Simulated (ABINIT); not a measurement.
A series of runs on WS2 (Tungstenite).

```xyz
3
Lattice="1.5790 0.9116 6.1633 -1.5790 0.9116 6.1633 0.0000 -1.8233 6.1633" Properties=species:S:1:pos:R:3 pbc="T T T"
W     0.0000    0.0000    0.0124
S     0.0000    0.0000    4.6259
S     0.0000    0.0000    7.7259
```

Geometry: measured (diffraction), ions relaxed with ABINIT, LDA. The runs that relaxed it are not among those shown. Spin-orbit coupling is left out unless a run names it.

Gaps on the mesh. One mesh (4×4×4), Godby-Needs plasmon pole, 116 bands in every cell; uniaxial strain per length. The ions were relaxed in each strained cell. Program: ABINIT 10.8.3.

```
 run  strain (%)  LDA gap (eV)  G0W0 gap (eV)
-3 %          -3         1.188          1.724
-2 %          -2         1.227          1.775
-1 %          -1         1.267          1.825
+0 %           0         1.306          1.877
+1 %           1         1.345          1.930
+3 %           3         1.422          2.035
```

Q: Fit the last column against the strain by a parabola and predict the withheld run, +2 % (strain = 2). How good is the prediction?

A parabola y = a + b x + c x² by least squares on 6 rows; the slopes between neighbouring rows, +0.0510, +0.0500, +0.0520, +0.0530 and +0.0525 eV per %, rise and fall, which is numerical noise more than curvature, so slope and curvature are rough.

G0W0: 1.877 +0.0519 x +0.00026 x² eV, with an r.m.s. residual of 0.000 eV. It predicts 1.982 eV; the run gave 1.983 eV, a miss of +0.001 eV, 0 % of the range of the series. The prediction is good.

At zero strain the slopes are +39 (LDA) and +52 (G0W0) meV per %.

Limits: not at the basis limit; no spin-orbit coupling.

Measured cost of this study's runs, whether or not they are used above (ABINIT, LDA, WS2, 3 atoms, cutoff 29 Ha), all on 8 MPI ranks of Arm Neoverse N1, shared host:

| run | k-mesh | bands | screening cutoff | frequencies | runs | wall time |
| --- | --- | --- | --- | --- | --- | --- |
| SCF | 8×8×8 | – | – | – | 7 | 65 to 80 s each |
| states at fixed density | 4×4×4 | 124 | – | – | 7 | 68 to 77 s each |
| screening | 4×4×4 | 116 | 5.4 Ha | plasmon pole | 3 | 6.5 to 7.1 min each |
| G0W0 self-energy | 4×4×4 | 116 | 5.4 Ha | plasmon pole | 3 | 59 to 63 s each |
| screening | 4×4×4 | 116 | 5.5 Ha | plasmon pole | 2 | 5.9 to 6.3 min each |
| G0W0 self-energy | 4×4×4 | 116 | 5.5 Ha | plasmon pole | 2 | 60 to 64 s each |
| screening | 4×4×4 | 116 | 5.3 Ha | plasmon pole | 2 | 5.7 to 6.4 min each |
| G0W0 self-energy | 4×4×4 | 116 | 5.3 Ha | plasmon pole | 2 | 55 to 63 s each |

Each time is that of one step. Some steps read the files of earlier runs, which need not all be listed here.

[Paths, hosts, dates, memory and timing lines, banners, echoed tables and standing remarks are left out of the program output.]

[Logs are printed without paths, hosts, clocks, repeated set-up lines and the standing remarks that a program may print on its own settings, such as how far it seeks lower states.]

[Runs of the session that timed out or met a known fault of the program may be left out.]

[Hosts, paths, dates, database ids (printed as entryN), source tags and the programs' standing remarks are cut or masked in the printed files.]

[G0W0 gaps are taken among the corrected bands and points alone; a level outside them can change the order at an edge.]

[Where the unnamed code stands beside ABINIT at settings called matched, ABINIT's density can come from a denser mesh and the files from another edition; pairs whose starting gaps differed by over 0.03 eV were left out, so agreement reads better than it is.]
